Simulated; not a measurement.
**CuNi3: parallel and opposed starts**

Wanted: the moments of CuNi3 and the energy of each order that was tried.

Calculated with an electronic-structure code; PBEsol; plane-wave spin-polarised DFT, collinear, PAW, self-consistent single point; PAW set soft_1.

Most raw output is cut from this account.

## 1. The starting structure

It takes space group I4/mmm (No. 139, tetragonal). The conventional cell has a = 3.512 Å, b = 3.512 Å, c = 6.938 Å, α = 90.00°, β = 90.00°, γ = 90.00°. Nearest to Cu lie 12 Ni at 2.47 to 2.48 Å. Ni has 8 Ni at 2.47 to 2.48 Å and 4 Cu at 2.47 Å nearest. Nearest to Ni lie 8 Ni at 2.47 Å and 4 Cu at 2.48 Å. Farther neighbours are not listed.

## 2. Run 1 (ferro +++)

The first start has every moment pointing the same way.

File input.yaml:

```yaml
crystal:
  lattice:
    - [-1.75621184, 1.75621184, 3.46917857]
    - [1.75621184, -1.75621184, 3.46917857]
    - [1.75621184, 1.75621184, -3.46917857]
  atoms:
    - { symbol: Cu, position: [0.0, 0.0, 0.0] }
    - { symbol: Ni, position: [0.75, 0.25, 0.5], spin: 1.0 }
    - { symbol: Ni, position: [0.25, 0.75, 0.5], spin: 1.0 }
    - { symbol: Ni, position: [0.5, 0.5, 0.0], spin: 1.0 }
magnetization:
  spin_polarized: true
kpoints:
  mp_grid: { grid: [16, 16, 16] }
hamiltonian:
  xc: pbesol
  pseudopotentials: { kind: paw, paw: { folder: soft_1 }, xc_functional: pbe }
scf:
  occupations: { method: fermi_dirac, width: 0.1 }
  lower_state_search: "off"
checkpoint:
  write: ground.run
  compress: false
  write_wavefunctions: false
  write_every: 100000
```

Started as:

```console
$ dft run input.yaml --threads 4 --pin off --max-ram 8192MiB --backend cpu --events-out ev --progress --plain --runs-dir out
```

Elapsed: 34 s, on 4 threads of Arm Neoverse V2, shared host; peak memory 1.1 GiB; 2.1 min of CPU time.

Site moment by atom:

```csv
atom,site moment (μB)
Cu1,0.025
Ni2,0.497
Ni3,0.497
Ni4,0.522
```

The run ends ferromagnetic, with moments up to 0.522 μB.

## 3. Run 2 (ferri ++−)

Now an order with opposed moments, at the same cutoff and smearing.

Changes to input.yaml since step 2:

```diff
@@ -9,3 +9,3 @@
     - { symbol: Ni, position: [0.25, 0.75, 0.5], spin: 1.0 }
-    - { symbol: Ni, position: [0.5, 0.5, 0.0], spin: 1.0 }
+    - { symbol: Ni, position: [0.5, 0.5, 0.0], spin: -1.0 }
 magnetization:
```

Elapsed: 31 s, on 4 threads; peak memory 1.1 GiB.

Site moment by atom:

```csv
atom,site moment (μB)
Cu1,0.025
Ni2,0.497
Ni3,0.497
Ni4,0.522
```

The run ends ferromagnetic, with moments up to 0.522 μB; some typed moments turned over.

## 4. Run 3 (antiferro q=(0,1/2,0) +−+−+−)

Wavevectors q are in fractions of the reciprocal vectors of the first cell as typed.

This order needs a doubled cell of 8 atoms.

input.yaml, the sections that differ from step 3:

```yaml
crystal:
  lattice:
    - [-1.75621184, 1.75621184, 3.46917857]
    - [3.51242368, -3.51242368, 6.93835714]
    - [1.75621184, 1.75621184, -3.46917857]
  atoms:
    - { symbol: Cu, position: [0.0, 0.0, 0.0] }
    - { symbol: Cu, position: [0.0, 0.5, 0.0] }
    - { symbol: Ni, position: [0.75, 0.125, 0.5], spin: 1.0 }
    - { symbol: Ni, position: [0.75, 0.625, 0.5], spin: -1.0 }
    - { symbol: Ni, position: [0.25, 0.375, 0.5], spin: 1.0 }
    - { symbol: Ni, position: [0.25, 0.875, 0.5], spin: -1.0 }
    - { symbol: Ni, position: [0.5, 0.25, 0.0], spin: 1.0 }
    - { symbol: Ni, position: [0.5, 0.75, 0.0], spin: -1.0 }
kpoints:
  mp_grid: { grid: [16, 8, 16] }
# magnetization, hamiltonian, scf, checkpoint: as in step 3
```

It took 2.9 min on 4 threads; peak memory 4.2 GiB; 12 min of CPU time.

The site moment vanishes on all atoms.

The run ends non-magnetic by the rule used here (no moment over 0.15 μB; the largest is 0.000), 9.44 meV an atom above the first run in free energy.

## 5. Run 4 (antiferro q=(1/2,1/2,1/2) +−−++−)

A self-consistent run from these starting moments shows which magnetic state they lead to.

The cell is doubled to 8 atoms to hold this order.

This run holds the same structure in another cell (a 4.267 → 8.533 Å, b 8.533 → 6.938 Å, c 4.267 → 3.512 Å, α 131.4 → 90.0°, β 131.4 → 65.7°, γ 71.2 → 35.6°).

input.yaml, the sections that differ from step 4:

```yaml
crystal:
  lattice:
    - [-3.51242368, 3.51242368, 6.93835714]
    - [0.0, 0.0, 6.93835714]
    - [0.0, 3.51242368, 0.0]
  atoms:
    - { symbol: Cu, position: [0.0, 0.0, 0.0] }
    - { symbol: Cu, position: [0.5, 0.0, 0.0] }
    - { symbol: Ni, position: [0.0, 0.25, 0.5], spin: 1.0 }
    - { symbol: Ni, position: [0.5, 0.25, 0.5], spin: -1.0 }
    - { symbol: Ni, position: [0.5, 0.75, 0.5], spin: -1.0 }
    - { symbol: Ni, position: [0.0, 0.75, 0.5], spin: 1.0 }
    - { symbol: Ni, position: [0.0, 0.5, 0.0], spin: 1.0 }
    - { symbol: Ni, position: [0.5, 0.5, 0.0], spin: -1.0 }
kpoints:
  mp_grid: { grid: [8, 16, 16] }
# magnetization, hamiltonian, scf, checkpoint: as in step 4
```

It took 91 s on 4 threads; peak memory 2.9 GiB; 6 min of CPU time.

The run ends non-magnetic by the rule used here (no moment over 0.15 μB; the largest is 0.000), 9.45 meV an atom above the first run in free energy.

## 6. Start 5: antiferro q=(0,0,1/2) +−+−+−

This order needs a doubled cell of 8 atoms.

This run holds the same structure in another cell (a 8.533 → 4.267 Å, b 6.938 → 4.267 Å, c 3.512 → 8.533 Å, α 90.0 → 131.4°, β 65.7 → 131.4°, γ 35.6 → 71.2°).

input.yaml, the sections that differ from step 5:

```yaml
crystal:
  lattice:
    - [-1.75621184, 1.75621184, 3.46917857]
    - [1.75621184, -1.75621184, 3.46917857]
    - [3.51242368, 3.51242368, -6.93835714]
  atoms:
    - { symbol: Cu, position: [0.0, 0.0, 0.0] }
    - { symbol: Cu, position: [0.0, 0.0, 0.5] }
    - { symbol: Ni, position: [0.75, 0.25, 0.25], spin: 1.0 }
    - { symbol: Ni, position: [0.75, 0.25, 0.75], spin: -1.0 }
    - { symbol: Ni, position: [0.25, 0.75, 0.25], spin: 1.0 }
    - { symbol: Ni, position: [0.25, 0.75, 0.75], spin: -1.0 }
    - { symbol: Ni, position: [0.5, 0.5, 0.0], spin: 1.0 }
    - { symbol: Ni, position: [0.5, 0.5, 0.5], spin: -1.0 }
kpoints:
  mp_grid: { grid: [16, 16, 8] }
# magnetization, hamiltonian, scf, checkpoint: as in step 5
```

Run time: 3 min. Hardware: 4 threads; peak memory 2.7 GiB.

The run ends non-magnetic by the rule used here (no moment over 0.15 μB; the largest is 0.000), 9.44 meV an atom above the first run in free energy.

## 7. Ranking

Lowest of the starts tried; no proof of the ground state; «order kept» is no where a typed moment turned over or fell under 0.15 μB. Ranking, by row:

```csv
typed order,final state,order kept,energy over the lowest (meV an atom),energy (meV a magnetic atom),largest moment (μB),net moment (μB a cell),atoms
ferro +++,ferromagnetic,yes,0,0,0.522,1.459,4
ferri ++-,ferromagnetic,no,0,0,0.522,1.459,4
"antiferro q=(0,1/2,0) +-+-+-",non-magnetic,no,9.444,12.59,0,0,8
"antiferro q=(0,0,1/2) +-+-+-",non-magnetic,no,9.444,12.59,0,0,8
"antiferro q=(1/2,1/2,1/2) +--++-",non-magnetic,no,9.445,12.59,0,0,8
```

## 8. Summary of results

```json
{
  "lowest state found": "ferromagnetic (typed ferro +++)",
  "largest site moment in that state": "0.522 μB",
  "net moment a cell in that state": "1.46 μB",
  "next state": "non-magnetic, 12.6 meV a magnetic atom higher"
}
```

In words: Of the runs that finished, the ferromagnetic state from the start «ferro +++» lies lowest, with moments up to 0.522 μB, 13 meV a magnetic atom below the next, a non-magnetic state. That difference is the free energy gained by forming the moments at this smearing; at zero width it is larger. 4 of 5 starts lost or turned typed moments, so their energies belong to the state reached, not the one typed. These are free energies at a smearing of 0.1 eV; extrapolated to zero width the step to the next state is 23.8 meV a magnetic atom.

Caveats: Only free energies at a smearing of 0.1 eV are compared; with states at the Fermi level the differences shift at zero width. Only 2 distinct collinear end states were compared; further patterns, canted and longer-period orders are not in the ranking. The cell is a computed entry of a database, at its computed volume; whether it is the phase that this substance takes at low temperature was not checked, so the results belong to this structure alone. The program's own search for lower states was off in the run that this rests on.

[Logs and program files are shortened in this print: banners, set-up blocks, solver, clock and traceback lines can be left out without a mark of their own.]

[Logs are printed without paths, hosts, clocks, repeated set-up lines and the standing remarks that a program may print on its own settings, such as how far it seeks lower states.]

[Hosts, paths, dates, database ids (printed as entryN), source tags and the programs' standing remarks are cut or masked in the printed files.]

[Where a cell is said to come from a database of computed structures, the database is the Materials Project.]
